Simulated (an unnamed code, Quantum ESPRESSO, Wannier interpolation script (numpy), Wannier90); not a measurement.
# Do two codes agree on the Hall response of FeCo?, part 2 of 2

The same cell of FeCo goes through two programs. Which numbers are robust?

unnamed code, and Quantum ESPRESSO with Wannier90; PBE, plane waves, spinors with spin–orbit coupling; Wannier interpolation.

So far. Step 4 (Interpolation on dense meshes): On the meshes from coarse to fine the Hall conductivity along the spin axis at 300 K reads -252, -320 and -235 S/cm. The last step changes it by about 36 %, so the sum is not converged. Step 5 (Self-consistent run, Quantum ESPRESSO): The run ends ferromagnetic, in the typed pattern.

## Step 8: Wannier90

Level of this step: PBE plane-wave DFT on spinors with spin-orbit coupling, PseudoDojo norm-conserving fully relativistic potentials; Wannier functions (Wannier90).

The subspace is chosen for smoothness across the zone with the frozen states kept; with no localisation steps the functions are the projections of the trial orbitals on that subspace.

Contents of w.win:

```
num_wann = 36
num_bands = 74
exclude_bands = 1-16
dis_win_max = 68.37
dis_froz_max = 21.41
dis_num_iter = 100
dis_conv_tol = 1e-7
dis_mix_ratio = 0.8
num_iter = 0
conv_tol = 1e-6
conv_window = 4
num_print_cycles = 50
guiding_centres = true
spinors = true
spn_formatted = true
write_u_matrices = true
begin projections
f=0.500000,0.500000,0.500000:s;p;d
f=0.000000,0.000000,0.000000:s;p;d
end projections
begin unit_cell_cart
ang
 2.85700000 0.00000000 0.00000000
 0.00000000 2.85700000 0.00000000
 0.00000000 0.00000000 2.85700000
end unit_cell_cart
begin atoms_frac
Fe 0.50000000 0.50000000 0.50000000
Co 0.00000000 0.00000000 0.00000000
end atoms_frac
mp_grid = 5 5 5
begin kpoints
 0.0000000000 0.0000000000 0.0000000000
 0.0000000000 0.0000000000 0.2000000000
 0.0000000000 0.0000000000 0.4000000000
 ... (the rest of the uniform mesh)
end kpoints
```

Run with:

```sh
$ OMP_NUM_THREADS=1 mpirun -n 4 wannier90.x w > wannier90.out
```

What it wrote:

```text
[excerpt: banners, tables of k-points and intermediate centres left out]
                                    SYSTEM
                                    ------
                              Lattice Vectors (Ang)
                    a_1     2.857000   0.000000   0.000000
                    a_2     0.000000   2.857000   0.000000
                    a_3     0.000000   0.000000   2.857000
                   Unit Cell Volume:      23.32012  (Ang^3)
                        Reciprocal-Space Vectors (Ang^-1)
                    b_1     2.199225   0.000000   0.000000
[...]
 All done: wannier90 exiting
```

Hardware: 4 MPI ranks of Arm Neoverse N1, shared host.

Numbers from this step:

```
gauge-invariant spread : 19.67 Å²
diagonal spread        : 3.48e-6 Å²
off-diagonal spread    : 16.38 Å²
total spread           : 36.05 Å²
```

Interpolated by postw90 (geninterp) along a path through the zone, the model misses the run's bands near the Fermi energy by 8.4 meV r.m.s. (85 meV at most).

## Step 9: Sums over the zone

The same sums are made on Wannier90's model.

A script takes Wannier90's subspace and gauge as they are, with no iterations of its own, and reads the exact spin matrices. Pairs of states closer than 0.02 eV are damped in the spin and orbital sums (the key broadening serves the optics alone). Meshes are rounded to multiples of the Wannier mesh, and the results are averaged over the point group, which imposes its zeros and equalities. The key l_leaves_out drops the listed p shells from the orbital operator. Vectors are given as (σ_yz, σ_zx, σ_xy). The axis is that of the majority spin, which the programs print as a positive magnetization (up less down electrons); the magnetic moment of electrons points against their spin, so papers that count along it give the other sign.

Contents of berry.in:

```
seed = w
model = wannier90
reduce_mesh = true
fermi_energy = 18.41455
temperature = 300
threads = 4
electrons = 17
moments = 2.031 2.031 0.000  1.288 1.288 0.000
meshes = 25 25 25  50 50 50  75 75 75
outer_window = 9.12 68.37
frozen_window = 9.12 21.41
l_leaves_out = 2 5  # p shells of the metals
broadening = 0.05
plane = -0.0 -0.5 -0.5  0 1 0  0 0 1
plane_points = 61
node_window = 0.2
node_mesh = 14
```

Run with:

```sh
$ python berry.py berry.in
```

What it wrote:

```text
Wannier interpolation of Berry-phase quantities

 bands 74, functions 36, k-points 125 (5 5 5), neighbours 6
 states in the outer window: 64 to 73; frozen: 20 to 24
 subspace: Omega_I = 19.6681 A^2 [...]; least singular value of the projections 2.53e-01; [...]; share on the trial orbitals 0.9804
 total spread 36.0492 A^2
   n      centre (A)                     spread (A^2)
   1    1.4285    1.4285    1.4285     1.6764
   2    1.4285    1.4285    1.4285     1.6764
   3    1.4285    1.4285    1.4285     1.6089
   4    1.4285    1.4285    1.4285     1.6089
   5    1.4285    1.4285    1.4285     1.6090
   6    1.4285    1.4285    1.4285     1.6090
[...]
sums are averaged over 8 operations of the point group (4 with time reversal)
 Fermi level of the model for 17 electrons at 300 K: 18.4161 eV (+2 meV from the typed one)
 model ready after 28 s

 anomalous Hall conductivity at the Fermi level (S/cm)
   mesh            T = 0: yz          zx          xy    |  T: yz          zx          xy       seconds   points summed
   25   25   25       -356.9      -356.9         0.0  |      -169.2      -169.2         0.0      25.6     15625
   50   50   50       -171.2      -171.2         0.0  |      -176.4      -176.4         0.0      36.6     23250
   75   75   75       -170.6      -170.6         0.0  |      -155.5      -155.5         0.0     100.5     64000
 mesh 25 25 25: spin Hall z:xy x:yz y:zx     535.6     372.4     294.0; orbital    1659.0    1630.7    1687.5; Nernst   0.289   0.289   0.000
 mesh 50 50 50: spin Hall z:xy x:yz y:zx     513.7     313.6     293.1; orbital    1655.0    1669.2    1687.5; Nernst  -0.068  -0.068   0.000
 mesh 75 75 75: spin Hall z:xy x:yz y:zx     536.8     312.5     292.3; orbital    1622.8    1635.9    1654.0; Nernst  -0.165  -0.165   0.000
 largest part removed by the averaging on the shifted mesh 25 25 25 (noise of model and mesh): ahc 16, shc 65, ohc 38

 at the Fermi level, T = 300 K: states below 16.999, density of states 1.253 /eV a cell
 anomalous Nernst conductivity yz zx xy (A/(m K)):    -0.165    -0.165     0.000
 plasma energies xx yy zz (eV):    6.345    6.345    6.386
 spin moment of the model (muB):    3.261    3.261    0.000
 orbital moment about the atoms (muB):   0.1034   0.1034   0.0000
 spin Hall conductivity ((hbar/e) S/cm); rows current, columns field
   x         0.0        0.0      314.3
             0.0        0.0      312.5
          -302.6     -292.3        0.0
   y         0.0        0.0     -312.5
             0.0        0.0     -314.3
           292.3      302.6        0.0
   z        37.6      536.8        0.0
          -536.8      -37.6        0.0
             0.0        0.0        0.0
 orbital (atom-centred) Hall conductivity ((hbar/e) S/cm); rows current, columns field
   x         0.0        0.0       19.8
             0.0        0.0     1635.9
             2.1    -1654.0        0.0
   y         0.0        0.0    -1635.9
             0.0        0.0      -19.8
          1654.0       -2.1        0.0
   z         0.4     1622.8        0.0
         -1622.8       -0.4        0.0
             0.0        0.0        0.0
[...]
curvature map on 61 x 61 points: largest |Omega| x y z (A^2)        9.5       48.3      200.2

 touching points of neighbouring bands within 0.2 eV: 7 found (10 s; the search isn't exhaustive)
    k (fractional)              lower band  E-EF (eV)  Chern number
  -0.0004   0.0004   0.3930       19      -0.080 line or unresolved
   0.0033  -0.0033  -0.3861       19      -0.055 line or unresolved
   0.0722  -0.0722  -0.2721       18       0.188 line or unresolved
  -0.0722   0.0722  -0.2721       18       0.188 line or unresolved
  -0.0108   0.4426   0.0000       20      -0.181       +1
   0.4426  -0.0108   0.0000       20      -0.181       +1
  -0.0035   0.0035   0.3856       19      -0.053 line or unresolved

 done after 216 s
```

Elapsed: 3.6 min, on 4 threads; peak memory 0.6 GiB.

The model follows the run's bands within 1.5 eV of the Fermi energy to 8.4 meV r.m.s. and 85 meV at worst, inside the 50 and 400 meV that were set as limits.

On the meshes from coarse to fine the Hall conductivity along the spin axis at 300 K reads -239, -249 and -220 S/cm. The last step changes it by about 13 %, so the sum is not converged.

## Step 10: The two chains compared

Potentials: norm-conserving in the unnamed code, norm-conserving in Quantum ESPRESSO (the same PseudoDojo files). Cutoffs 1040 and 1115.7 eV, self-consistent meshes 7×7×7 and 7×7×7, smearing 0.05 and 0.05 eV.

```csv
quantity,unnamed code,Quantum ESPRESSO
Hall conductivity along the spin axis (S/cm),-235,-220
"miss along the path near the Fermi energy, r.m.s. (eV)",0.005354,0.0084
```

The runs together, line yz. The anomalous Hall conductivity, yz by shift of the Fermi energy, zero at the neutral filling:

```csv
shift of the Fermi energy (eV),unnamed code (S/cm),Quantum ESPRESSO (S/cm)
-1.50,534,596
-1.40,-16.7,-31.9
-1.30,-166,-204
-1.20,-455,-451
-1.10,-599,-515
-1.00,-418,-332
-0.90,-137,-130
-0.80,-115,-123
-0.65,-130,-127
-0.55,-96.4,-102
-0.45,-77.1,-87.4
-0.35,-78.5,-81.4
-0.25,-126,-117
-0.15,-130,-110
-0.05,-163,-158
0.00,-166,-156
0.05,-154,-138
0.15,-39.6,-53.7
0.25,29.4,39.3
0.35,-346,-327
0.45,-598,-601
0.55,-449,-460
0.65,-169,-157
0.80,94.7,80.1
0.90,245,218
1.00,113,31.1
1.10,-137,-138
1.20,-186,-94
1.30,6.5,22
1.40,-78.9,-67.8
1.50,-145,-125
```

## Step 11: Results

- Hall conductivity along the spin axis, the unnamed code: -235 S/cm
- Hall conductivity along the spin axis, Quantum ESPRESSO: -220 S/cm

What this shows: The Hall conductivities, -235 and -220, differ by 6.4 % of the larger, which lies inside the last mesh step of the sums (85), so no difference between the programs is shown. In doubt for the unnamed code: the Hall value (not converged in the mesh). A shift of the Fermi energy by ±0.1 eV moves the largest component of the unnamed-code model between -166 and -113 S/cm. In doubt for Quantum ESPRESSO: the Hall value (not converged in the mesh). Over the scan the two curves (yz) lie furthest apart at a shift of 1.20 eV (-186 against -94), which is 15 % of the larger curve's peak. Both models are summed by one script on like meshes, so this tests the states and the Wannier functions, not the sum. The spin operators differ too: projected for the unnamed code, exact for Quantum ESPRESSO. postw90, at 0 K, on coarse meshes and at the typed Fermi energy, gives a Hall vector of (-196, -196, 0) S/cm on 20×20×20; sums at 0 K on such meshes scatter, so these are rough checks. The self-consistent runs give net moments of 4.55 and 4.55 μB a cell. No headline spin Hall value is taken, since the listed components don't have their spin along these moments. Only the intrinsic part is computed; wherever there are carriers, scattering adds side-jump and skew parts of either sign. The typed magnetic state was kept; it was not shown to be the lowest, and a real sample may order otherwise.

[Logs and program files are shortened in this print: banners, set-up blocks, solver, clock and traceback lines can be left out without a mark of their own.]

[Logs are printed without paths, hosts, clocks, repeated set-up lines and the standing remarks that a program may print on its own settings, such as how far it seeks lower states.]

[Hosts, paths, dates, database ids (printed as entryN), source tags and the programs' standing remarks are cut or masked in the printed files.]

[Where a cell is said to come from a database of computed structures, the database is the Materials Project.]

[Lattice constants of own cells that a recipe calls measured were typed without a cited source.]

[This study's Quantum ESPRESSO runs used version 7.5.]
